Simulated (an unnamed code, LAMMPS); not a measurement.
## Amorphous Zn24Cd12Se15S21 (72 atoms): a reference run and its variants

Density of this cell: 4.74 g/cm³. The cell holds 72 atoms: 24 Zn, 12 Cd, 15 Se and 21 S. Cell: a = 11.871 Å, b = 11.871 Å, c = 11.871 Å, α = 90.0°, β = 90.0°, γ = 90.0°. 72 atoms (24 Zn, 12 Cd, 15 Se, 21 S) placed at random at 4.74 g/cm³, melted at 2500 K for 10 ps at fixed volume with the Stillinger-Weber II-VI potential (Zhou et al., Phys. Rev. B 88, 085309 (2013)). Quenched from 2500 K to 300 K at 500 K/ps and fixed volume, held 5 ps.

Geometry: as in the input.

Reference run: Kohn-Sham DFT, PBE, PAW (set soft_2, large core), plane waves (unnamed code), cutoff 420 eV, Γ point, gaussian smearing of 0.05 eV.

```
r.m.s. force component                           : 0.4444 eV/Å
pressure                                         : -0.01536 GPa
spacing of highest filled and lowest empty level : 0.0364 eV
SCF cycles                                       : 22
time                                             : 35 s on 4 threads of AMD EPYC 9R45, shared host
```

Variants, in no order:
A. functional revPBE
B. dispersion D4
C. functional BLYP
D. own harder PAW set (660 eV)
E. support functions medium

**Question.** Rank the variants by how far their forces lie from the reference's, least first.

E, D, B, A, C.

```csv
variant,"Δ force, r.m.s. (meV/Å)",share of r.m.s. force (%)
E. support functions medium,0.599,0.135
D. own harder PAW set (660 eV),1.33,0.299
B. dispersion D4,9.74,2.19
A. functional revPBE,21.4,4.82
C. functional BLYP,49.0,11.0
```

[Logs are printed without paths, hosts, clocks, repeated set-up lines and the standing remarks that a program may print on its own settings, such as how far it seeks lower states.]

[Hosts, paths, dates, database ids (printed as entryN), source tags and the programs' standing remarks are cut or masked in the printed files.]
